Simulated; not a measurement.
# One crystal, many levels of theory: CaHBr (layers cut from the bulk crystal)

Wanted: a ladder of band gaps for CaHBr (layers cut from the bulk crystal), from density functionals to G0W0.

Program: an electronic-structure code. Level of theory: density functionals, hybrids and G0W0, plane waves, PAW. Results are calculated unless marked as measured.

### 1. Set-up

The cell holds 6 atoms: 2 Br, 2 Ca and 2 H. Its edges and angles: a = 3.730 Å, b = 3.730 Å, c = 33.700 Å, α = 90.0°, β = 90.0°, γ = 90.0°. It derives from CaHBr. Vacuum lies along c.

The structure was relaxed with PBEsol-D3(BJ). At the settings of the band run the largest force is still 0.06 eV/Å. The runs that relaxed it are not among those shown. The default PAW set here is soft_2. Its files were made with PBE. The Coulomb interaction is cut off across the vacuum.

### 2. PBEsol on the 6×6×1 mesh

Levels along a band path and on the mesh show where this functional puts the band edges.

This step: DFT, PBEsol, plane waves, PAW.

Input file input.yaml:

```yaml
crystal:
  lattice:
    - [3.7301671325, 0.0, 0.0]
    - [0.0, 3.7301671325, 0.0]
    - [0.0, 0.0, 33.7]
  atoms:
    - { symbol: Br, position: [0.0, 0.5, 0.4221900662] }
    - { symbol: Ca, position: [0.5, 0.0, 0.4620996269] }
    - { symbol: H, position: [0.5, 0.5, 0.5] }
    - { symbol: H, position: [0.0, 0.0, 0.5] }
    - { symbol: Ca, position: [0.0, 0.5, 0.5379003731] }
    - { symbol: Br, position: [0.5, 0.0, 0.5778099338] }
  periodic: [true, true, false]
kpoints:
  mp_grid: { grid: [6, 6, 1] }
  band_path:
    path: [[0, 0, 0], [0.5, 0, 0], [0.5, 0.5, 0], [0, 0.5, 0], [0, 0, 0]]
    npoints: 10
hamiltonian:
  xc: pbesol
scf:
  occupations: { method: fermi_dirac, width: 0.02 }
  n_extra_bands: 6
output:
  eigenvalues: true
  forces: true
  stress: true
  write_density: true
  write_potential: true
  elf: true
  volumetric_format: npy
```

The run is started by

```bash
$ dft run input.yaml --threads 8 --pin off --max-ram 17510MiB --backend cpu --events-out ev --progress --plain --runs-dir out
```

Numbers of over 12 decimals in the logs are rounded to 6 here.

Output:

```text
scf.n_extra_bands = 6 over 18 filled bands (N_el = 36.0): the run solves 24 bands
Engine: dft, aarch64-unknown-linux-gnu
Pseudopotentials: kind: paw
Pseudopotential: Br, paw, valence charge 7, recommended cutoff 420 eV (normal), Br.paw
Pseudopotential: Ca, paw, valence charge 10, recommended cutoff 420 eV (normal), Ca.paw
Pseudopotential: H, paw, valence charge 1, recommended cutoff 420 eV (normal), H.paw
Functional definition: PBEsol
  exchange = pbesol_x
  correlation = pbesol_c
Crystal: 6 atoms, lattice volume = 468.907 Å³
Basis set: ecut = 420 eV, 9161 PW (Γ), exchange–correlation on 50×50×480 points (8 copies of the dense FFT grid, shifted against one another)
Bands: 24, of which v1, the nominal top of the filled ones, is band 18 counted from 1 (17 counted from 0)
Symmetry: 16 space group operations
Space group: P4/nmm (ITA 129), of the structure as read, at distance tolerance 7.8e-5 Å
k-points: 10 of 36
Non-local potential: Br, projectors of the file, l = 0: 2, l = 1: 2, l = 2: 2
Non-local potential: Ca, projectors of the file, l = 0: 3, l = 1: 2, l = 2: 2
Non-local potential: H, projectors of the file, l = 0: 2, l = 1: 1
PAW form: soft (Blöchl's): semilocal exchange-correlation on the pseudo side does not see the compensation charge
PAW frozen core: Br, regenerated for the run's functional, and the local potential with it (the file was generated under x = pbe(κ = 0.804, μ = 0.219515), c = pbe(β = 0.066725))
PAW frozen core: Ca, regenerated for the run's functional, and the local potential with it (the file was generated under x = pbe(κ = 0.804, μ = 0.219515), c = pbe(β = 0.066725))
PAW one-centre angular grid: Br, 110 points (default); XC on 64 Gauss nodes
PAW one-centre angular grid: Ca, 110 points (default); XC on 64 Gauss nodes
PAW one-centre angular grid: H, 110 points (default); XC on 64 Gauss nodes
Initial density: superposition of atomic densities (neutral atoms: chi_scale 0, normalization atom), corrected by the library's trained network
Initial wavefunctions: pseudopotential atomic-orbital guess
Functional: x = pbesol(κ = 0.804, μ = 0.123457), c = pbesol(β = 0.046)
SCF iter   1: F=—  HF=-9099.881210 eV  |F-HF|=—  |Δ(HF+E_count)|=         —  Δρ=2.55e-3  dr2=2.62e-2  ethr=1.77e-3  ⟨swp⟩=23.9  Hψ=2861  notcnv=0
preconditioner: auto → Resta (q_TF=auto, 1.779 Å⁻¹)  ε∞=1.6  [insulator: Δε(μ)=3.979 eV  Ē_g=9.515 eV  σ=0.020 eV  W_gap=1.00  n_scr=46 (ndim 8)  ℏωp=7.7 eV  f_vac=0.733  D(μ)=0.00/eV (n_scr^D=0)  ε∞_Penn≈1.6  vacuum switching on, ρ_ref=6.6e-3 e/Å³]
SCF iter   2: F=—  HF=-9099.876762 eV  |F-HF|=—  |Δ(HF+E_count)|=   4.45e-3  Δρ=1.01e-3  dr2=3.53e-3  ethr=7.28e-5  ⟨swp⟩=3.3  Hψ=561  notcnv=0  defer=17
SCF iter   3: F=—  HF=-9099.876166 eV  |F-HF|=—  |Δ(HF+E_count)|=   5.96e-4  Δρ=1.83e-4  dr2=1.94e-4  ethr=9.81e-6  ⟨swp⟩=3.0  Hψ=475  notcnv=0  defer=17
SCF iter   4: F=—  HF=-9099.876181 eV  |F-HF|=—  |Δ(HF+E_count)|=   1.47e-5  Δρ=7.23e-5  dr2=1.54e-5  ethr=5.38e-7  ⟨swp⟩=3.0  Hψ=449  notcnv=0  defer=17
SCF iter   5: F=—  HF=-9099.875863 eV  |F-HF|=—  |Δ(HF+E_count)|=   3.18e-4  Δρ=2.31e-5  dr2=3.90e-6  ethr=4.29e-8  ⟨swp⟩=2.9  Hψ=428  notcnv=0  defer=17
SCF iter   6: F=—  HF=-9099.875864 eV  |F-HF|=—  |Δ(HF+E_count)|=   1.02e-6  Δρ=7.62e-6  dr2=3.89e-7  ethr=1.08e-8  ⟨swp⟩=2.9  Hψ=370  notcnv=0  defer=17
SCF iter   7: F=-9099.875864 eV  HF=-9099.875864 eV  |F-HF|=8.99e-10  |Δ(HF+E_count)|=   2.02e-7  Δρ=2.06e-6  dr2=2.87e-8  ethr=2.78e-10  ⟨swp⟩=23.4  Hψ=2537  notcnv=0
SCF 1 converged in 7 iterations: F = -9099.875864 eV  dr2 = 2.87e-8
[...]
NSCF: frozen V_eff on 41 k-points
SCF converged after 7 iterations
Free energy (F): -9099.875864 eV
Harris-Foulkes:  -9099.875864 eV  (|F-HF|=8.99e-10)
Internal energy: -9099.875864 eV  (E = F + TS)
E sigma→0 (E₀):  -9099.875864 eV
Fermi energy:    -4.726818 eV
--- Per-component energies (eV) ---
  E_band       = -708.350573
  E_kinetic    = 853.636552
  E_local      = -53806.929901  (includes V_loc(G=0)·N_el)
  E_nonlocal   = 273.144333
  E_hartree    = 26350.579968
  E_xc         = -815.355849
  E_vxc        = -575.212922  (∫ρ·V_xc dr)
  E_paw        = -6080.174028  (= ΣΔE_a)
  E_vpaw       = -154.130009  (= ΣTr[D̂ρ^β])
  E_aug_tail   = -0.002378  (compensation charges beyond the density's cutoff)
  E_ewald      = 24124.803308
  E_core_change = 0.422129  (= ΣΔE_core)
  E_smearing   = -0.000000  (= −TS)
  E_closure    = -0.000000  (closes the sum)
  Σ components = -9099.875864   (vs F -9099.875864, Δ=0.00e0)
--- Forces (eV/Å), atoms counted from 1 ---
  atom   1  Br     0.00000000     0.00000000    -0.05775279
  atom   2  Ca     0.00000000     0.00000000    -0.04367467
  atom   3  H     -0.00000000     0.00000000     0.00000000
  atom   4  H     -0.00000000     0.00000000    -0.00000000
  atom   5  Ca     0.00000000     0.00000000     0.04367467
  atom   6  Br     0.00000000     0.00000000     0.05775279
  max |Σ_I F_I| component: 6.94e-18 eV/Å
--- 2D stress c σ (N/m, compression-positive) ---
        1.114489       0.000000       0.000000
        0.000000       1.114489       0.000000
        0.000000       0.000000       0.000000
  P = ½ c Tr σ = 1.1145 N/m
--- Band table (eV; the first three rows and the last of 10) ---
  k-point 0: bands = [... 14 lower, -7.5240, -7.5240, -7.2860, -6.7729, -2.6968, -1.9632 (-1.9632°), -1.3209, -1.1286, ... 2 higher]
  k-point 1: bands = [... 14 lower, -7.5329, -7.5126, -7.1386, -6.7969, -2.2914, -1.9240, -1.5807 (-1.5807°), -1.3134 (-1.3134°), ... 2 higher]
  k-point 2: bands = [... 14 lower, -7.5195, -7.4997, -7.1385, -7.1340, -2.1457, -1.9410, -1.3956, -0.9668, ... 2 higher]
  k-point 9: bands = [... 14 lower, -8.1682, -8.1682, -7.6912, -7.6912, -2.1713, -2.1713, -0.4715, -0.4715, ... 2 higher]
  ° read free of the cell's end (the report's vacuum.weakly_bound_levels)
```

Wall time 2.8 s (8 threads of Arm Neoverse V2, shared host); peak memory 0.99 GiB; 19 s of CPU time.

In the SCF lines HF is the Harris–Foulkes energy and dr2 the Hartree energy of the density residual, in eV; the loop may stop once dr2 is under the threshold and the program's other checks hold. Hψ counts applications of the Hamiltonian.

Numbers from this step:

* filled bands: 18
* gap: 4.062 eV
* valence top at: k = (0.100, 0.000, 0.000)
* conduction bottom at: Γ
* least direct gap: 4.076 eV
* cell height: 33.70 Å
* thickness between outer atoms: 5.244 Å
* ionisation potential (top face): 6.759 eV
* electron affinity (top face): 2.697 eV

Over mesh and path the gap is 4.062 eV, from k = (0.100, 0.000, 0.000) to k = Γ. The least direct gap found is 4.076 eV, at k = Γ. On the 6×6×1 mesh alone the same run gives 4.076 eV, so that mesh misses an edge of PBEsol: 4.076 − 4.062 = +0.014 eV.

### 3. PBEsol+SOC on the 6×6×1 mesh

This run has two-component orbitals with spin-orbit coupling.

This step: DFT, PBEsol with spin-orbit coupling, plane waves, PAW.

input.yaml: that of step 2 with these lines changed.

```diff
@@ -21,4 +21,7 @@
 scf:
-  occupations: { method: fermi_dirac, width: 0.02 }
-  n_extra_bands: 6
+  occupations: { method: fixed }
+  n_extra_bands: 12
+magnetization:
+  noncollinear: true
+  spin_orbit: true
 output:
```

Output:

```text
[...]
non-collinear run that drives no moment, with spin-orbit: no starting moment large enough to seed its density (crystal.atoms[].spin), no starting occupations that ask for one, no magnetisation constraint and no magnetic field, so the semilocal B_xc is pinned to zero
Crystal: 6 atoms, lattice volume = 468.907 Å³
Basis set: ecut = 420 eV, 9161 PW (Γ), exchange–correlation on 50×50×480 points (8 copies of the dense FFT grid, shifted against one another)
Bands: 48, of which v1, the nominal top of the filled ones, is band 36 counted from 1 (35 counted from 0)
Symmetry: 16 space group operations + 16 with time reversal
[...]
k-points: 10 of 36
Projection manifold: j_resolved (fully-relativistic pseudo-atomic orbitals)
[...]
atom   4  H      0.00000000     0.00000000     0.00000000
  atom   5  Ca     0.00000000     0.00000000     0.04213830
  atom   6  Br     0.00000000     0.00000000     0.05916427
  max |Σ_I F_I| component: 6.94e-18 eV/Å
--- 2D stress c σ (N/m, compression-positive) ---
        1.119789       0.000000       0.000000
        0.000000       1.119789       0.000000
        0.000000       0.000000       0.000000
  P = ½ c Tr σ = 1.1198 N/m
--- Band table (eV; the first three rows and the last of 10) ---
  k-point 0: bands = [... 32 lower, -7.2063, -7.2063, -6.7714, -6.7714, -2.6952, -2.6952, -1.9615 (-1.9615°), -1.9615 (-1.9615°), ... 8 higher]
  k-point 1: bands = [... 32 lower, -7.0886, -7.0886, -6.7904, -6.7904, -2.2901, -2.2901, -1.9221, -1.9221, ... 8 higher]
  k-point 2: bands = [... 32 lower, -7.1268, -7.1268, -7.0856, -7.0856, -2.1443, -2.1443, -1.9396, -1.9396, ... 8 higher]
  k-point 9: bands = [... 32 lower, -7.6888, -7.6888, -7.6888, -7.6888, -2.1704, -2.1704, -2.1704, -2.1704, ... 8 higher]
  ° read free of the cell's end (the report's vacuum.weakly_bound_levels)
[key lines of the parts left out:]
SCF converged after 8 iterations
Magnetization: |M| = 0.0000 μB,  M = (+0.0000, +0.0000, +0.0000) μB
Free energy (F): -9100.647578 eV
Fermi energy:    -6.771361 eV
```

It took 27 s on 8 threads; peak memory 2.6 GiB.

Numbers from this step:

```
filled bands                    : 36
gap                             : 4.058 eV
valence top at                  : k = (0.100, 0.000, 0.000)
conduction bottom at            : Γ
least direct gap                : 4.076 eV
cell height                     : 33.70 Å
thickness between outer atoms   : 5.244 Å
ionisation potential (top face) : 6.754 eV
electron affinity (top face)    : 2.695 eV
```

Over mesh and path the gap is 4.058 eV, from k = (0.100, 0.000, 0.000) to k = Γ. The least direct gap found is 4.076 eV, at k = Γ. On the 6×6×1 mesh alone the same run gives 4.076 eV, so that mesh misses an edge of PBEsol+SOC: 4.076 − 4.058 = +0.018 eV. PBEsol+SOC against PBEsol: 4.058 − 4.062 = −0.004 eV, with the same mesh, set of files (read in its fully relativistic form for the spin-orbit run) and cutoff, and both edges at the same k points. The program's warnings for this run: xc potential rough in thin density.

### 4. r2SCAN on the 6×6×1 mesh

r2SCAN is a meta-GGA: it depends on the kinetic-energy density as well as on the density and its gradient.

This step: DFT, r2SCAN, plane waves, PAW.

input.yaml, the sections that differ from step 3:

```yaml
kpoints:
  mp_grid: { grid: [6, 6, 1] }
  band_path:
    path:
      - [0.0, 0.0, 0.0]
      - [0.5, 0.0, 0.0]
      - [0.5, 0.5, 0.0]
      - [0.0, 0.5, 0.0]
      - [0.1, 0.0, 0.0]
    npoints: 1
hamiltonian:
  xc: r2scan
scf:
  occupations: { method: fixed }
  n_extra_bands: 6
# crystal, output: as in step 3
# magnetization: removed
```

Output:

```text
[...]
Crystal: 6 atoms, lattice volume = 468.907 Å³
Basis set: ecut = 500 eV, 11947 PW (Γ), exchange–correlation on 120×120×1000 points (64 copies of the dense FFT grid, shifted against one another)
Bands: 24, of which v1, the nominal top of the filled ones, is band 18 counted from 1 (17 counted from 0)
Symmetry: 16 space group operations
[...]
k-points: 10 of 36
[...]
k-point 1: bands = [... 14 lower, -7.8898, -7.8713, -7.5084, -7.1764, -1.9828, -1.6399 (-1.6399°), -1.1406 (-1.1406°), -1.0341 (-1.0341°), ... 2 higher]
  k-point 2: bands = [... 14 lower, -7.8721, -7.8545, -7.5223, -7.5150, -1.8649, -1.6352, -1.1174, -0.5500 (-0.5500°), ... 2 higher]
  k-point 9: bands = [... 14 lower, -8.4898, -8.4898, -8.1104, -8.1104, -1.8391, -1.8391, -0.1356, -0.1356, ... 2 higher]
  ° read free of the cell's end (the report's vacuum.weakly_bound_levels)
[key lines of the parts left out:]
SCF converged after 6 iterations
Free energy (F): -9270.017960 eV
Fermi energy:    -7.129129 eV
P = ½ c Tr σ = 2.6096 N/m
```

The job ended after 4.3 s (8 threads; peak memory 1.8 GiB).

Numbers from this step:

```yaml
gap: 4.736 eV
valence_top_at: k = (0.100, 0.000, 0.000)
conduction_bottom_at: Γ
least_direct_gap: 4.738 eV
ionisation_potential_top_face: 7.127 eV
electron_affinity_top_face: 2.391 eV
```

Over mesh and listed points the gap is 4.736 eV, from k = (0.100, 0.000, 0.000) to k = Γ. The least direct gap found is 4.738 eV, at k = Γ. On the 6×6×1 mesh alone the same run gives 4.738 eV, so that mesh misses an edge of r2SCAN: 4.738 − 4.736 = +0.002 eV. r2SCAN against PBEsol: 4.736 − 4.062 = +0.674 eV. The runs also differ in plane-wave cutoff (420 eV and 500 eV), so how much of this comes from the functional alone is not known. The program's warnings for this run: xc potential rough in thin density.

### 5. HSE06 on the 4×4×1 mesh

HSE06 mixes in a quarter of exact exchange at short range.

This step: DFT, HSE06, plane waves, PAW.

input.yaml: that of step 4 with these lines changed.

```diff
@@ -14,3 +14,3 @@
 kpoints:
-  mp_grid: { grid: [6, 6, 1] }
+  mp_grid: { grid: [4, 4, 1] }
   band_path:
@@ -24,3 +24,3 @@
 hamiltonian:
-  xc: r2scan
+  xc: hse06
 scf:
@@ -28,9 +28,4 @@
   n_extra_bands: 6
+  convergence: { dr2_threshold: 1.0e-10 }
 output:
   eigenvalues: true
-  forces: true
-  stress: true
-  write_density: true
-  write_potential: true
-  elf: true
-  volumetric_format: npy
```

Output:

```text
[...]
davidson cushion auto → on  (no smearing: the cushion is to keep the highest requested band from converging to the state above it; pin scf.eigensolver.cushion to override)
Crystal: 6 atoms, lattice volume = 468.907 Å³
Basis set: ecut = 420 eV, 9161 PW (Γ)
Bands: 24, of which v1, the nominal top of the filled ones, is band 18 counted from 1 (17 counted from 0)
Symmetry: 16 space group operations
[...]
k-points: 6 of 16
[...]
k-point 0: bands = [... 14 lower, -8.3497, -8.3497, -8.1206, -7.5267, -2.0790, -1.4898, -0.7756, -0.6964, ... 2 higher]
  k-point 1: bands = [... 14 lower, -8.3411, -8.3220, -7.9622, -7.7615, -1.4336, -1.4187, -0.6761, -0.6464, ... 2 higher]
  k-point 2: bands = [... 14 lower, -8.3108, -8.3108, -8.1186, -8.1186, -1.4224, -1.4224, -0.1725, -0.1725, ... 2 higher]
  k-point 5: bands = [... 14 lower, -9.0026, -9.0026, -8.6589, -8.6589, -1.6290, -1.6290, 0.1095, 0.1095, ... 2 higher]
  the weakly bound empty levels are not read free of the cell's end (exact_exchange)
[key lines of the parts left out:]
Free energy (F): -9245.612407 eV
Fermi energy:    -7.526708 eV
```

Elapsed: 35 s, on 8 threads; peak memory 5.3 GiB.

This step gave:

* gap: 5.448 eV
* valence top at: Γ
* conduction bottom at: Γ
* least direct gap: 5.448 eV
* ionisation potential (top face): 7.527 eV
* electron affinity (top face): 2.079 eV
* exact-exchange fraction: 0.25

Over mesh and listed points the gap is 5.448 eV, direct, at k = Γ. HSE06 against PBEsol: 5.448 − 4.062 = +1.386 eV. The runs also differ in mesh (6×6×1 and 4×4×1), and the valence top lies at another k point, so how much of this comes from the functional alone is not known.

### 6. PBE0 on the 4×4×1 mesh

PBE0 mixes in a quarter of exact exchange at all distances.

This step: DFT, PBE0, plane waves, PAW.

input.yaml: that of step 5 with these lines changed.

```diff
@@ -24,3 +24,3 @@
 hamiltonian:
-  xc: hse06
+  xc: pbe0
 scf:
@@ -28,3 +28,2 @@
   n_extra_bands: 6
-  convergence: { dr2_threshold: 1.0e-10 }
 output:
```

Output:

```text
[...]
Crystal: 6 atoms, lattice volume = 468.907 Å³
Basis set: ecut = 420 eV, 9161 PW (Γ)
Bands: 24, of which v1, the nominal top of the filled ones, is band 18 counted from 1 (17 counted from 0)
Symmetry: 16 space group operations
[...]
k-points: 6 of 16
[...]
SCF iter   1: F=—  HF=-9239.777787 eV  |F-HF|=—  |Δ(HF+E_count)|=         —  Δρ=9.16e-4  dr2=4.92e-3  ethr=1.77e-3  ⟨swp⟩=14.0  Hψ=930  notcnv=0
[...]
k-point 0: bands = [... 14 lower, -8.7360, -8.7360, -8.5115, -7.9135, -1.7211, -1.1596, -0.4726, -0.3293, ... 2 higher]
  k-point 1: bands = [... 14 lower, -8.7267, -8.7071, -8.3495, -8.1521, -1.0684, -1.0579, -0.3297, -0.2729, ... 2 higher]
  k-point 2: bands = [... 14 lower, -8.6957, -8.6957, -8.5098, -8.5098, -1.0571, -1.0571, 0.2049, 0.2049, ... 2 higher]
  k-point 5: bands = [... 14 lower, -9.4013, -9.4013, -9.0651, -9.0651, -1.2698, -1.2698, 0.4767, 0.4767, ... 2 higher]
  the weakly bound empty levels are not read free of the cell's end (exact_exchange)
[key lines of the parts left out:]
Free energy (F): -9245.945771 eV
Fermi energy:    -7.913473 eV
```

The job ended after 36 s (8 threads; peak memory 5.3 GiB; 4.3 min of CPU time).

Numbers from this step:

* gap: 6.192 eV
* valence top at: Γ
* conduction bottom at: Γ
* least direct gap: 6.192 eV
* ionisation potential (top face): 7.913 eV
* electron affinity (top face): 1.721 eV
* exact-exchange fraction: 0.25

Over mesh and listed points the gap is 6.192 eV, direct, at k = Γ. PBE0 against HSE06: 6.192 − 5.448 = +0.744 eV, with the same mesh, files and cutoff, and both edges at the same k points.

(Continued in part 2 of 2.)

[Paths, hosts, dates, memory and timing lines, banners, echoed tables and standing remarks are left out of the program output.]

[Logs are printed without paths, hosts, clocks, repeated set-up lines and the standing remarks that a program may print on its own settings, such as how far it seeks lower states.]

[Runs of the session that timed out or met a known fault of the program may be left out.]

[Cells called generated may have been cut or substituted from an entry of the Crystallography Open Database or the Materials Project.]

[Hosts, paths, dates, database ids (printed as entryN), source tags and the programs' standing remarks are cut or masked in the printed files.]
